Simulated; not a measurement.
# Formation energy and levels of the substitutional impurity As_S in CaLa2S4 (I-42d), part 2 of 2

Charge states of As_S in CaLa2S4 (I-42d), set against the band edges. Model: a cell of 28 host atoms with 1 S taken out and 1 As put in.

Place-levels on PBEsol runs: charge-transition levels and formation energies with image-charge correction and potential alignment at the atomic sites; PAW set soft_1.

So far. Step 4 (Placing the levels, PBEsol, k-mesh 1x1x1 Gamma): Under PBEsol the gap is 1.93 eV, (0/−1) 1.15 eV; the stage before (PBEsol, at other k-points) gave a gap of 1.93 eV and levels within 0.43 eV of these. Step 5 (Levels against the band edges, PBEsol, k-mesh 1x1x1 …): Under PBEsol the gap is 1.93 eV, (0/−1) 0.72 eV; the stage before (PBEsol, at other k-points) gave a gap of 1.93 eV and levels within 0.43 eV of these.

## Step 6: Levels against the band edges, PBEsol, k-mesh 1x1x1 zone corner

The energy is taken again at a 1×1×1 shifted mesh, on the same structure.

File qm1.s2/input.yaml:

```yaml
crystal:
  checkpoint: "../qm1.relax.run"
  host: checkpoint
total_charge: -1
basis:
  ecutwfc: 420
  xc_grid: 2
hamiltonian:
  xc: pbesol
  pseudopotentials: { kind: paw, paw: { folder: soft_1 }, xc_functional: pbe }
kpoints:
  mp_grid: { grid: [1, 1, 1], shift: [0.5, 0.5, 0.5] }
scf:
  occupations: { method: fermi_dirac, width: 0.01 }
  max_iter: 60
output:
  forces: true
  eigenvalues: true
  charged_corrections:
    epsilon: [7.84, 7.84, 7.91]
    static_epsilon: [19.33, 19.33, 21.07]
    defect_position: [0.822549, 0.574633, 0.550557]
checkpoint:
  read: "../qm1.relax.run"
  write: "../qm1.s2.run"
  compress: false
  write_wavefunctions: false
  write_every: 100000
```

Wall time 2 s (4 threads of Intel Xeon 6975P-C (Granite Rapids), shared host); peak memory 0.93 GiB.

File levels.s2.yaml:

```yaml
host:
  run: host.s2.run
  levels_from: { run: edges.s2.run }
states: [qm1.s2.run, q0_M1.s2.run]
geometry_from:
  qm1.s2.run: qm1.relax.run
  q0_M1.s2.run: q0_M1.relax.run
  host.s2.run: host.relax.run
chemical_potentials:
  S:
    energy: -884.879195
    dataset: "<sha256 of the dataset>"
  As:
    energy: -4813.029612
    dataset: "<sha256 of the dataset>"
```

Run with:

```
$ dft place-levels levels.s2.yaml -- --threads 4 --pin off --max-ram 15073MiB
```

Numbers of over 12 decimals in the logs are rounded to 6 here.

Output:

```text
(0/-1) 0.399 eV above the valence edge, 1.526 eV under the conduction edge
formation energy of charge 0: +3.193 eV with the Fermi level at the valence edge
formation energy of charge -1: +3.592 eV with the Fermi level at the valence edge
[...]
[... the lines on each state left out ...]
```

Wall time 0.09 s (4 threads).

Under PBEsol the gap is 1.93 eV, (0/−1) 0.40 eV; the stage before (PBEsol, at other k-points) gave a gap of 1.93 eV and levels within 0.32 eV of these.

## Step 7: Placing the levels, PBEsol, k-mesh 2x2x2 Gamma

The energy is taken again at a 2×2×2 Γ-centred mesh, on the same structure.

qm1.s3/input.yaml, as its differences from qm1.s2/input.yaml of step 6:

```diff
@@ -11,3 +11,3 @@
 kpoints:
-  mp_grid: { grid: [1, 1, 1], shift: [0.5, 0.5, 0.5] }
+  mp_grid: { grid: [2, 2, 2] }
 scf:
@@ -24,3 +24,3 @@
   read: "../qm1.relax.run"
-  write: "../qm1.s2.run"
+  write: "../qm1.s3.run"
   compress: false
```

Elapsed: 8 s, on 4 threads; peak memory 2.4 GiB.

File levels.s3.yaml:

```yaml
host:
  run: host.s3.run
  levels_from: { run: edges.s3.run }
states: [qm1.s3.run, q0_M1.s3.run]
geometry_from:
  qm1.s3.run: qm1.relax.run
  q0_M1.s3.run: q0_M1.relax.run
  host.s3.run: host.relax.run
chemical_potentials:
  S:
    energy: -884.879195
    dataset: "<sha256 of the dataset>"
  As:
    energy: -4813.029612
    dataset: "<sha256 of the dataset>"
```

Run with:

```
$ dft place-levels levels.s3.yaml -- --threads 4 --pin off --max-ram 15073MiB
```

Output:

```text
(0/-1) 0.755 eV above the valence edge, 1.170 eV under the conduction edge
formation energy of charge 0: +2.866 eV with the Fermi level at the valence edge
formation energy of charge -1: +3.622 eV with the Fermi level at the valence edge
[...]
[... the lines on each state left out ...]
```

Elapsed: 0.1 s, on 4 threads.

Under PBEsol the gap is 1.93 eV, (0/−1) 0.76 eV; the stage before (PBEsol, at other k-points) gave a gap of 1.93 eV and levels within 0.36 eV of these.

## Step 8: Levels against the band edges, PBEsol, k-mesh 3x3x3 Gamma

The energy is taken again at a 3×3×3 Γ-centred mesh, on the same structure.

qm1.s4/input.yaml, as its differences from qm1.s3/input.yaml of step 7:

```diff
@@ -11,3 +11,3 @@
 kpoints:
-  mp_grid: { grid: [2, 2, 2] }
+  mp_grid: { grid: [3, 3, 3] }
 scf:
@@ -24,3 +24,3 @@
   read: "../qm1.relax.run"
-  write: "../qm1.s3.run"
+  write: "../qm1.s4.run"
   compress: false
```

It took 25 s on 4 threads; peak memory 2.5 GiB; 97 s of CPU time.

File levels.s4.yaml:

```yaml
host:
  run: host.s4.run
  levels_from: { run: edges.s4.run }
states: [qm1.s4.run, q0_M1.s4.run]
geometry_from:
  qm1.s4.run: qm1.relax.run
  q0_M1.s4.run: q0_M1.relax.run
  host.s4.run: host.relax.run
chemical_potentials:
  S:
    energy: -884.879195
    dataset: "<sha256 of the dataset>"
  As:
    energy: -4813.029612
    dataset: "<sha256 of the dataset>"
```

Run with:

```
$ dft place-levels levels.s4.yaml -- --threads 4 --pin off --max-ram 15073MiB
```

Output:

```text
(0/-1) 0.737 eV above the valence edge, 1.189 eV under the conduction edge
formation energy of charge 0: +2.882 eV with the Fermi level at the valence edge
formation energy of charge -1: +3.618 eV with the Fermi level at the valence edge
[...]
[... the lines on each state left out ...]
```

It took 0.1 s on 4 threads.

Under PBEsol the gap is 1.93 eV, (0/−1) 0.74 eV; the stage before (PBEsol, at other k-points) gave a gap of 1.93 eV and levels within 0.02 eV of these.

## Step 9: The ladder

Levels between neighbouring charges, in eV above each run's own valence top:

```tsv
	gap (eV)	(0/−1)	CPU time a state at this stage (restarts are quicker than cold starts)
PBEsol, 2×2×2 shifted mesh	1.93	0.72	40 s
k-mesh 1x1x1 Gamma	1.93	1.15	8.4 s
k-mesh 1x1x1 quarter point	1.93	0.72	16 s
k-mesh 1x1x1 zone corner	1.93	0.40	9.4 s
k-mesh 2x2x2 Gamma	1.93	0.76	55 s
k-mesh 3x3x3 Gamma	1.93	0.74	2.8 min
```

Cost of the single points in the series (mean over the states), on Intel Xeon 6975P-C (Granite Rapids), shared host:

```tsv
setting	threads	wall time	peak memory (GiB)	SCF cycles	plane waves
k-mesh 1x1x1 Gamma	4	2.6 s	0.95	8	12245
k-mesh 1x1x1 quarter point	4	4.6 s	1.3	6	12245
k-mesh 1x1x1 zone corner	4	2.8 s	1.3	8	12245
k-mesh 2x2x2 Gamma	4	14 s	2.8	6	12245
k-mesh 3x3x3 Gamma	4	44 s	3.2	6	12245
```

## Step 10: Outcome

```json
{"gap of the host": "1.93 eV (PBEsol)", "level (0/minus 1)": "0.72 eV above the valence top", "lowest of the charges placed, just above the valence top (0.02 eV)": "0", "lowest of the charges placed, just below the conduction bottom (0.02 eV)": "−1", "lowest formation energy at mid-gap of the charges run, elemental references": "2.65 eV"}
```

In words: Of the charges placed (−1 and 0), the lowest changes at 0.72 eV (0/−1) above the valence top, in a gap of 1.93 eV. Charges above 0 and below −1 were not placed, so these runs say nothing of levels that involve them. States placed: 0 at 1 μB; −1 at 0 μB. Other spin states or structures, where not listed, weren't placed. Against the last setting (k-mesh 3x3x3 Gamma) the levels differ by up to 0.41 eV at k-mesh 1x1x1 Gamma, 0.02 eV at k-mesh 1x1x1 quarter point, 0.34 eV at k-mesh 1x1x1 zone corner, 0.02 eV at k-mesh 2x2x2 Gamma; coarse members of the series are not the defect's levels. As is taken at its element; compounds, which aren't counted here, bound the chemical potentials and would shift these formation energies. What this leaves open: the images are only 8.5 Å apart; PBEsol makes the gap too small and tends to spread out bound carriers; spin–orbit coupling, which can matter with heavy atoms, is left out.

[Logs are printed without paths, hosts, clocks, repeated set-up lines and the standing remarks that a program may print on its own settings, such as how far it seeks lower states.]

[Hosts, paths, dates, database ids (printed as entryN), source tags and the programs' standing remarks are cut or masked in the printed files.]

[Where a table of states has a column of steps, it counts the stored structures, which are thinned; the runs took as many ionic steps or more.]

[A defect's name tells the site on which it was built; relaxed atoms can leave that site.]

[For some hosts the program warned that the k-mesh of the response run may be too coarse for force constants and the static dielectric constant; such warnings are not shown here.]
